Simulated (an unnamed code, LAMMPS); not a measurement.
# Ge in place of Si at several sites of glassy 69SiO2-9K2O-9ZnO-12BaO (mol %) (89 atoms)

At which site of glassy 69SiO2-9K2O-9ZnO-12BaO (mol %) (89 atoms) does Ge in place of Si cost least, and what about the site decides it?

Method: Kohn-Sham DFT, RPBE, PAW (set soft_2), plane waves, in the unnamed code.

## (1) Starting point

The cell holds 89 atoms: 22 Si, 6 K, 3 Zn, 4 Ba and 54 O. Its edges and angles: a = 11.126 Å, b = 11.126 Å, c = 11.126 Å, α = 90.0°, β = 90.0°, γ = 90.0°. 89 atoms (22 Si, 6 K, 3 Zn, 4 Ba, 54 O) placed at random at 2.94 g/cm³, melted at 4000 K for 10 ps at fixed volume with the Morse and Coulomb pair potential with partial charges (Pedone, Malavasi, Menziani, Cormack and Segre, J. Phys. Chem. B 110, 11780 (2006)). Quenched from 4000 K to 300 K at 10 K/ps and fixed volume, held 10 ps at zero pressure.

What the set-up can't give: The quench rate of 10 K/ps far exceeds what a furnace or splat quench reaches, so expect more defects and frozen-in strain than in a real sample. The network of bonds at the start is that of the classical potential that made the cell, and needn't be the one that DFT or experiment would give. Only the Γ point is sampled, in a cell whose shortest periodic width is 11 Å. The levels lack spin–orbit coupling, which is large for the heavy elements here.

## (2) Single point at the start

The forces at the start show how far the geometry lies from a minimum of this functional.

input.yaml

```yaml
crystal:
  lattice:
    - [11.12561, 0.0, 0.0]
    - [0.0, 11.12561, 0.0]
    - [0.0, 0.0, 11.12561]
  atoms:
    - { symbol: Si, position: [0.76864, 0.17519, 0.51056] }
    - { symbol: Si, position: [0.64658, 0.94241, 0.24526] }
    - { symbol: Si, position: [0.57633, 0.61223, 0.51475] }
    - { symbol: Si, position: [0.39934, 0.39594, 0.0888] }
    - { symbol: Si, position: [0.82048, 0.33995, 0.74853] }
    - { symbol: Si, position: [0.51295, 0.04057, 0.47236] }
    - { symbol: Si, position: [0.88681, 0.81859, 0.20459] }
    - { symbol: Si, position: [0.56241, 0.842, 0.66206] }
    - { symbol: Si, position: [0.96221, 0.58623, 0.67463] }
    - { symbol: Si, position: [0.22271, 0.21004, 0.95758] }
    - { symbol: Si, position: [0.29561, 0.628, 0.44813] }
    - { symbol: Si, position: [0.22911, 0.39295, 0.30365] }
    - { symbol: Si, position: [0.14148, 0.82742, 0.30957] }
    - { symbol: Si, position: [0.26327, 0.17538, 0.49087] }
    - { symbol: Si, position: [0.73624, 0.95041, 0.84647] }
    - { symbol: Si, position: [0.39799, 0.61798, 0.92049] }
    - { symbol: Si, position: [0.32345, 0.3099, 0.71897] }
    - { symbol: Si, position: [0.52846, 0.85681, 0.99644] }
    - { symbol: Si, position: [0.95728, 0.30909, 0.98405] }
    - { symbol: Si, position: [0.23114, 0.5872, 0.71655] }
    - { symbol: Si, position: [0.97518, 0.8295, 0.78875] }
    - { symbol: Si, position: [0.55916, 0.44178, 0.74979] }
    - { symbol: K, position: [0.33913, 0.02355, 0.18568] }
    - { symbol: K, position: [0.53978, 0.18868, 0.92405] }
    - { symbol: K, position: [0.58185, 0.6038, 0.22181] }
    - { symbol: K, position: [0.83938, 0.82587, 0.50989] }
    - { symbol: K, position: [0.71872, 0.28839, 0.19036] }
    - { symbol: K, position: [0.99836, 0.14325, 0.29804] }
    - { symbol: Zn, position: [0.82064, 0.06887, 0.07457] }
    - { symbol: Zn, position: [0.03604, 0.00765, 0.54395] }
    - { symbol: Zn, position: [0.09389, 0.93325, 0.0452] }
    - { symbol: Ba, position: [0.27173, 0.96148, 0.76949] }
    - { symbol: Ba, position: [0.90284, 0.50834, 0.32775] }
    - { symbol: Ba, position: [0.74282, 0.59711, 0.9515] }
    - { symbol: Ba, position: [0.09333, 0.60458, 0.0482] }
    - { symbol: O, position: [0.90095, 0.27701, 0.84877] }
    - { symbol: O, position: [0.7696, 0.86457, 0.27933] }
    - { symbol: O, position: [0.26622, 0.65065, 0.59153] }
    - { symbol: O, position: [0.56606, 0.87326, 0.14197] }
    - { symbol: O, position: [0.80054, 0.26904, 0.40664] }
    - { symbol: O, position: [0.55918, 0.95473, 0.3614] }
    - { symbol: O, position: [0.54009, 0.39824, 0.08401] }
    - { symbol: O, position: [0.56151, 0.51704, 0.63145] }
    - { symbol: O, position: [0.12887, 0.94926, 0.3856] }
    - { symbol: O, position: [0.18866, 0.07295, 0.99335] }
    - { symbol: O, position: [0.9087, 0.70323, 0.76088] }
    - { symbol: O, position: [0.43764, 0.63114, 0.44469] }
    - { symbol: O, position: [0.11388, 0.4338, 0.23344] }
    - { symbol: O, position: [0.24995, 0.50022, 0.40428] }
    - { symbol: O, position: [0.92959, 0.93225, 0.12282] }
    - { symbol: O, position: [0.09333, 0.58411, 0.7324] }
    - { symbol: O, position: [0.68969, 0.39355, 0.79734] }
    - { symbol: O, position: [0.66398, 0.84609, 0.93228] }
    - { symbol: O, position: [0.69961, 0.06413, 0.19313] }
    - { symbol: O, position: [0.49438, 0.54126, 0.84147] }
    - { symbol: O, position: [0.18495, 0.85026, 0.16961] }
    - { symbol: O, position: [0.96669, 0.60535, 0.54404] }
    - { symbol: O, position: [0.732, 0.07092, 0.91424] }
    - { symbol: O, position: [0.91949, 0.21052, 0.08029] }
    - { symbol: O, position: [0.03775, 0.87492, 0.66565] }
    - { symbol: O, position: [0.27151, 0.22096, 0.82399] }
    - { symbol: O, position: [0.33233, 0.27367, 0.03799] }
    - { symbol: O, position: [0.34065, 0.4026, 0.22092] }
    - { symbol: O, position: [0.06959, 0.81934, 0.89596] }
    - { symbol: O, position: [0.45811, 0.72492, 0.99729] }
    - { symbol: O, position: [0.66913, 0.92472, 0.72703] }
    - { symbol: O, position: [0.87224, 0.91531, 0.831] }
    - { symbol: O, position: [0.48468, 0.79311, 0.76481] }
    - { symbol: O, position: [0.46762, 0.33089, 0.75118] }
    - { symbol: O, position: [0.29266, 0.65023, 0.8327] }
    - { symbol: O, position: [0.32687, 0.26418, 0.59018] }
    - { symbol: O, position: [0.3801, 0.10056, 0.44239] }
    - { symbol: O, position: [0.6246, 0.13078, 0.50646] }
    - { symbol: O, position: [0.4592, 0.97535, 0.95773] }
    - { symbol: O, position: [0.67709, 0.56069, 0.42321] }
    - { symbol: O, position: [0.23182, 0.73322, 0.37607] }
    - { symbol: O, position: [0.21415, 0.26455, 0.37322] }
    - { symbol: O, position: [0.78983, 0.25465, 0.63745] }
    - { symbol: O, position: [0.34766, 0.50845, 0.00806] }
    - { symbol: O, position: [0.60692, 0.73816, 0.57858] }
    - { symbol: O, position: [0.10706, 0.29443, 0.95786] }
    - { symbol: O, position: [0.99619, 0.78795, 0.29047] }
    - { symbol: O, position: [0.92567, 0.43841, 0.01496] }
    - { symbol: O, position: [0.86067, 0.69486, 0.13217] }
    - { symbol: O, position: [0.2714, 0.44355, 0.72663] }
    - { symbol: O, position: [0.8581, 0.06014, 0.5101] }
    - { symbol: O, position: [0.50025, 0.94473, 0.58035] }
    - { symbol: O, position: [0.88689, 0.47111, 0.71208] }
    - { symbol: O, position: [0.16549, 0.11286, 0.56456] }
kpoints:
  mp_grid: { grid: [1, 1, 1] }
hamiltonian:
  xc: rpbe
scf:
  occupations: { method: fixed }
output:
  forces: true
```

Command:

```bash
> dft run input.yaml --threads 4 --pin off --max-ram 8192MiB --backend cpu --events-out ev --progress --plain --runs-dir out
```

Numbers of over 12 decimals in the logs are rounded to 6 here.

The log of the run:

```text
[...]
Pseudopotentials: kind: paw
Pseudopotential: Si, paw, valence charge 4, recommended cutoff 420 eV (normal), Si.paw
Pseudopotential: K, paw, valence charge 9, recommended cutoff 420 eV (normal), K.paw
Pseudopotential: Zn, paw, valence charge 12, recommended cutoff 420 eV (normal), Zn.paw
Pseudopotential: Ba, paw, valence charge 10, recommended cutoff 420 eV (normal), Ba.paw
Pseudopotential: O, paw, valence charge 6, recommended cutoff 420 eV (normal), O.paw
[... 5 lines on functional and potentials left out ...]
Crystal: 89 atoms, lattice volume = 1377.119 Å³
Basis set: ecut = 420 eV, 26961 PW (Γ), exchange–correlation on 150×150×150 points (8 copies of the dense FFT grid, shifted against one another)
Bands: 360, of which v1, the nominal top of the filled ones, is band 271 counted from 1 (270 counted from 0)
Symmetry: 1 space group operations
Space group: P1 (ITA 1), of the structure as read, at distance tolerance 1.1e-4 Å
k-points: 1
[... 16 lines on functional and potentials left out ...]
Initial density: superposition of atomic densities (neutral atoms: chi_scale 0, normalization atom), corrected by the library's trained network
Initial wavefunctions: pseudopotential atomic-orbital guess
[...]
SCF iter   1: F=—  HF=-87945.687562 eV  |F-HF|=—  |Δ(HF+E_count)|=         —  Δρ=4.12e-3  dr2=2.49e-1  ethr=1.77e-3  ⟨swp⟩=6.0  Hψ=1275  notcnv=0  defer=87
preconditioner: auto → Resta (q_TF=auto, 2.336 Å⁻¹)  ε∞=3.2  [insulator: Δε(μ)=3.216 eV  Ē_g=15.427 eV  n_scr=304 (ndim 8)  ℏωp=22.9 eV  f_vac=0.153  ε∞_Penn≈3.2]
SCF iter   2: F=—  HF=-87945.658114 eV  |F-HF|=—  |Δ(HF+E_count)|=   2.94e-2  Δρ=2.11e-3  dr2=4.26e-2  ethr=4.60e-5  ⟨swp⟩=2.0  Hψ=583  notcnv=0  defer=87
SCF iter   3: F=—  HF=-87945.660510 eV  |F-HF|=—  |Δ(HF+E_count)|=   2.40e-3  Δρ=9.48e-4  dr2=1.35e-2  ethr=7.87e-6  ⟨swp⟩=3.0  Hψ=495  notcnv=0  defer=81
automatic band count: iteration 3 solves 354 bands in place of 360: the levels show a gap, and the empty bands left out lie too high to hold charge; the band table lists the bands solved (type scf.n_extra_bands for more)
SCF iter   4: F=—  HF=-87945.661214 eV  |F-HF|=—  |Δ(HF+E_count)|=   7.04e-4  Δρ=3.24e-4  dr2=1.32e-3  ethr=2.49e-6  ⟨swp⟩=3.0  Hψ=499  notcnv=0  defer=81
SCF iter   5: F=—  HF=-87945.661129 eV  |F-HF|=—  |Δ(HF+E_count)|=   8.55e-5  Δρ=1.30e-4  dr2=2.52e-4  ethr=2.43e-7  ⟨swp⟩=2.0  Hψ=507  notcnv=0  defer=81
[...]
SCF iter   9: F=—  HF=-87945.659264 eV  |F-HF|=—  |Δ(HF+E_count)|=   6.53e-7  Δρ=4.00e-6  dr2=2.02e-7  ethr=1.50e-10  ⟨swp⟩=2.0  Hψ=526  notcnv=0  defer=81
SCF iter  10: F=-87945.659264 eV  HF=-87945.659264 eV  |F-HF|=2.21e-9  |Δ(HF+E_count)|=   5.44e-8  Δρ=1.21e-6  dr2=2.10e-8  ethr=1.85e-11  ⟨swp⟩=4.0  Hψ=1113  notcnv=0
SCF 1 converged in 10 iterations: F = -87945.659264 eV  dr2 = 2.10e-8
[...]
SCF converged after 10 iterations
Free energy (F): -87945.659264 eV
Harris-Foulkes:  -87945.659264 eV  (|F-HF|=2.21e-9)
Internal energy: -87945.659264 eV  (E = F + TS)
E sigma→0 (E₀):  -87945.659264 eV
Fermi energy:    4.697031 eV
--- Per-component energies (eV) ---
[...]
Σ components = -87945.659264   (vs F -87945.659264, Δ=0.00e0)
--- Forces (eV/Å), atoms counted from 1 ---
  atom   1  Si     1.00379682     0.77787243    -0.25930723
  atom   2  Si     0.58728768     0.07903685    -1.12181428
  atom   3  Si    -0.38655488    -2.16329088    -0.70500059
  atom   4  Si    -0.49871010    -0.50405987    -0.52295805
[...]
atom  89  O     -1.40718078    -0.98220314     1.61344510
  max |Σ_I F_I| component: 5.03e-5 eV/Å
```

Run time: 18 s. Hardware: 4 threads of Arm Neoverse V1, shared host; peak memory 1.7 GiB.

In the SCF lines HF is the Harris–Foulkes energy and dr2 the Hartree energy of the density residual, in eV; the loop may stop once dr2 is under the threshold and the program's other checks hold. Hψ counts applications of the Hamiltonian.

The r.m.s. force at the start is 1.3 eV/Å.

## (3) Relaxation

The atoms are relaxed in the fixed cell, aiming at the force tolerance of the input.

input.yaml

```yaml
crystal:
  lattice:
    - [11.12561, 0.0, 0.0]
    - [0.0, 11.12561, 0.0]
    - [0.0, 0.0, 11.12561]
  atoms:
    [... the 89 atom lines of step 2 ...]
kpoints:
  mp_grid: { grid: [1, 1, 1] }
hamiltonian:
  xc: rpbe
scf:
  occupations: { method: fixed }
output:
  forces: true
relax:
  f_tol: 0.05
  max_steps: 120
```

The log of the run:

```text
[...]
Crystal: 89 atoms, lattice volume = 1377.119 Å³
Basis set: ecut = 420 eV, 26961 PW (Γ), exchange–correlation on 150×150×150 points (8 copies of the dense FFT grid, shifted against one another)
Bands: 360, of which v1, the nominal top of the filled ones, is band 271 counted from 1 (270 counted from 0)
Symmetry: 1 space group operations
[...]
k-points: 1
[...]
SCF iter   1: F=—  HF=-87945.687556 eV  |F-HF|=—  |Δ(HF+E_count)|=         —  Δρ=4.12e-3  dr2=2.49e-1  ethr=1.77e-3  ⟨swp⟩=6.0  Hψ=1275  notcnv=0  defer=87
[...]
SCF iter   7: F=-87945.659262 eV  HF=-87945.659259 eV  |F-HF|=2.66e-6  |Δ(HF+E_count)|=   9.22e-7  Δρ=1.67e-5  dr2=3.90e-6  ethr=1.15e-8  ⟨swp⟩=4.0  Hψ=1033  notcnv=0
SCF 1 converged in 7 iterations: F = -87945.659262 eV  dr2 = 3.90e-6
[...]
relax step   1: F+E_penalty+E_count = -87945.65926186 eV  Δ(F+E_penalty+E_count) = +0.000e0 eV  max|allowed force component| = 7.000e0 eV/Å  Δτ_max = 0.0000 Å  (7 SCF iters, dr2 threshold 6.25e-5 eV, accepted)
[... from here on, the SCF cycles and remarks between the steps are left out ...]
relax step   2: F+E_penalty+E_count = -87949.55657550 eV  Δ(F+E_penalty+E_count) = -3.897e0 eV  max|allowed force component| = 3.201e0 eV/Å  Δτ_max = 0.1967 Å  (6 SCF iters, dr2 threshold 1.00e-4 eV, accepted)
relax step   3: F+E_penalty+E_count = -87952.56842200 eV  Δ(F+E_penalty+E_count) = -3.012e0 eV  max|allowed force component| = 6.842e-1 eV/Å  Δτ_max = 0.1936 Å  (8 SCF iters, dr2 threshold 1.00e-4 eV, accepted)
relax step   4: F+E_penalty+E_count = -87953.10896651 eV  Δ(F+E_penalty+E_count) = -5.405e-1 eV  max|allowed force component| = 6.389e-1 eV/Å  Δτ_max = 0.1979 Å  (7 SCF iters, dr2 threshold 2.93e-5 eV, accepted)
relax step   5: F+E_penalty+E_count = -87953.46660500 eV  Δ(F+E_penalty+E_count) = -3.576e-1 eV  max|allowed force component| = 6.065e-1 eV/Å  Δτ_max = 0.1927 Å  (7 SCF iters, dr2 threshold 2.55e-5 eV, accepted)
relax step   6: F+E_penalty+E_count = -87953.75298476 eV  Δ(F+E_penalty+E_count) = -2.864e-1 eV  max|allowed force component| = 4.057e-1 eV/Å  Δτ_max = 0.2000 Å  (7 SCF iters, dr2 threshold 1.00e-4 eV, accepted)
relax step   7: F+E_penalty+E_count = -87953.87226831 eV  Δ(F+E_penalty+E_count) = -1.193e-1 eV  max|allowed force component| = 2.305e-1 eV/Å  Δτ_max = 0.2000 Å  (6 SCF iters, dr2 threshold 7.37e-5 eV, accepted)
relax step   8: F+E_penalty+E_count = -87953.95679612 eV  Δ(F+E_penalty+E_count) = -8.453e-2 eV  max|allowed force component| = 1.586e-1 eV/Å  Δτ_max = 0.1907 Å  (7 SCF iters, dr2 threshold 1.72e-5 eV, accepted)
relax step   9: F+E_penalty+E_count = -87954.01045676 eV  Δ(F+E_penalty+E_count) = -5.366e-2 eV  max|allowed force component| = 9.930e-2 eV/Å  Δτ_max = 0.1919 Å  (7 SCF iters, dr2 threshold 8.12e-6 eV, accepted)
relax step  10: F+E_penalty+E_count = -87954.05047670 eV  Δ(F+E_penalty+E_count) = -4.002e-2 eV  max|allowed force component| = 1.018e-1 eV/Å  Δτ_max = 0.1951 Å  (7 SCF iters, dr2 threshold 3.86e-6 eV, accepted)
relax step  11: F+E_penalty+E_count = -87954.07772140 eV  Δ(F+E_penalty+E_count) = -2.724e-2 eV  max|allowed force component| = 1.101e-1 eV/Å  Δτ_max = 0.1961 Å  (7 SCF iters, dr2 threshold 4.06e-6 eV, accepted)
relax step  12: F+E_penalty+E_count = -87954.09849467 eV  Δ(F+E_penalty+E_count) = -2.077e-2 eV  max|allowed force component| = 1.572e-1 eV/Å  Δτ_max = 0.1963 Å  (7 SCF iters, dr2 threshold 1.21e-5 eV, accepted)
relax step  13: F+E_penalty+E_count = -87954.11020392 eV  Δ(F+E_penalty+E_count) = -1.171e-2 eV  max|allowed force component| = 1.434e-1 eV/Å  Δτ_max = 0.1700 Å  (6 SCF iters, dr2 threshold 2.47e-5 eV, accepted)
relax step  14: F+E_penalty+E_count = -87954.11639986 eV  Δ(F+E_penalty+E_count) = -6.196e-3 eV  max|allowed force component| = 9.544e-2 eV/Å  Δτ_max = 0.1601 Å  (7 SCF iters, dr2 threshold 1.71e-5 eV, accepted)
relax step  15: F+E_penalty+E_count = -87953.84563557 eV  Δ(F+E_penalty+E_count) = +2.708e-1 eV  max|allowed force component| = 4.143e-1 eV/Å  Δτ_max = 0.2000 Å  (8 SCF iters, dr2 threshold 4.03e-6 eV, rejected (line search))
relax step  16: F+E_penalty+E_count = -87954.12806542 eV  Δ(F+E_penalty+E_count) = -1.167e-2 eV  max|allowed force component| = 4.777e-2 eV/Å  Δτ_max = 0.0490 Å  (10 SCF iters, accepted)
SCF converged after 10 iterations
Free energy (F): -87954.128065 eV
[...]
Internal energy: -87954.128065 eV  (E = F + TS)
E sigma→0 (E₀):  -87954.128065 eV
Fermi energy:    3.905740 eV
[...]
Σ components = -87954.128065   (vs F -87954.128065, Δ=0.00e0)
--- Forces (eV/Å), atoms counted from 1 ---
  atom   1  Si     0.00381942     0.00805916     0.00399592
  atom   2  Si     0.01021649     0.02134382    -0.00755991
  atom   3  Si     0.04420235     0.00542134    -0.03250654
  atom   4  Si    -0.00377235     0.00245440    -0.02512855
[...]
atom  89  O     -0.00410148     0.00814352     0.00171537
  max |Σ_I F_I| component: 2.38e-4 eV/Å
--- Relaxed structure (16 steps of the walk, 15 accepted, 0 SCFs on fresh bases) ---
  F+E_penalty+E_count = -87954.12806542 eV   max|allowed force component| = 4.777e-2 eV/Å
  atoms:
    - { symbol: Si, position: [0.799316, 0.179301, 0.502401] }
    - { symbol: Si, position: [0.648681, 0.941965, 0.226961] }
    - { symbol: Si, position: [0.566218, 0.604821, 0.510435] }
    - { symbol: Si, position: [0.390366, 0.393291, 0.101014] }
[...]
- { symbol: O, position: [0.214566, 0.085530, 0.565355] }
```

Elapsed: 3.1 min, on 4 threads; peak memory 1.7 GiB.

The relaxation converged after 16 steps, 8.47 eV below its start, with a largest force component of 0.048 eV/Å.

(Part 1 of 3 ends here.)

[Logs are printed without paths, hosts, clocks, repeated set-up lines and the standing remarks that a program may print on its own settings, such as how far it seeks lower states.]

[Hosts, paths, dates, database ids (printed as entryN), source tags and the programs' standing remarks are cut or masked in the printed files.]
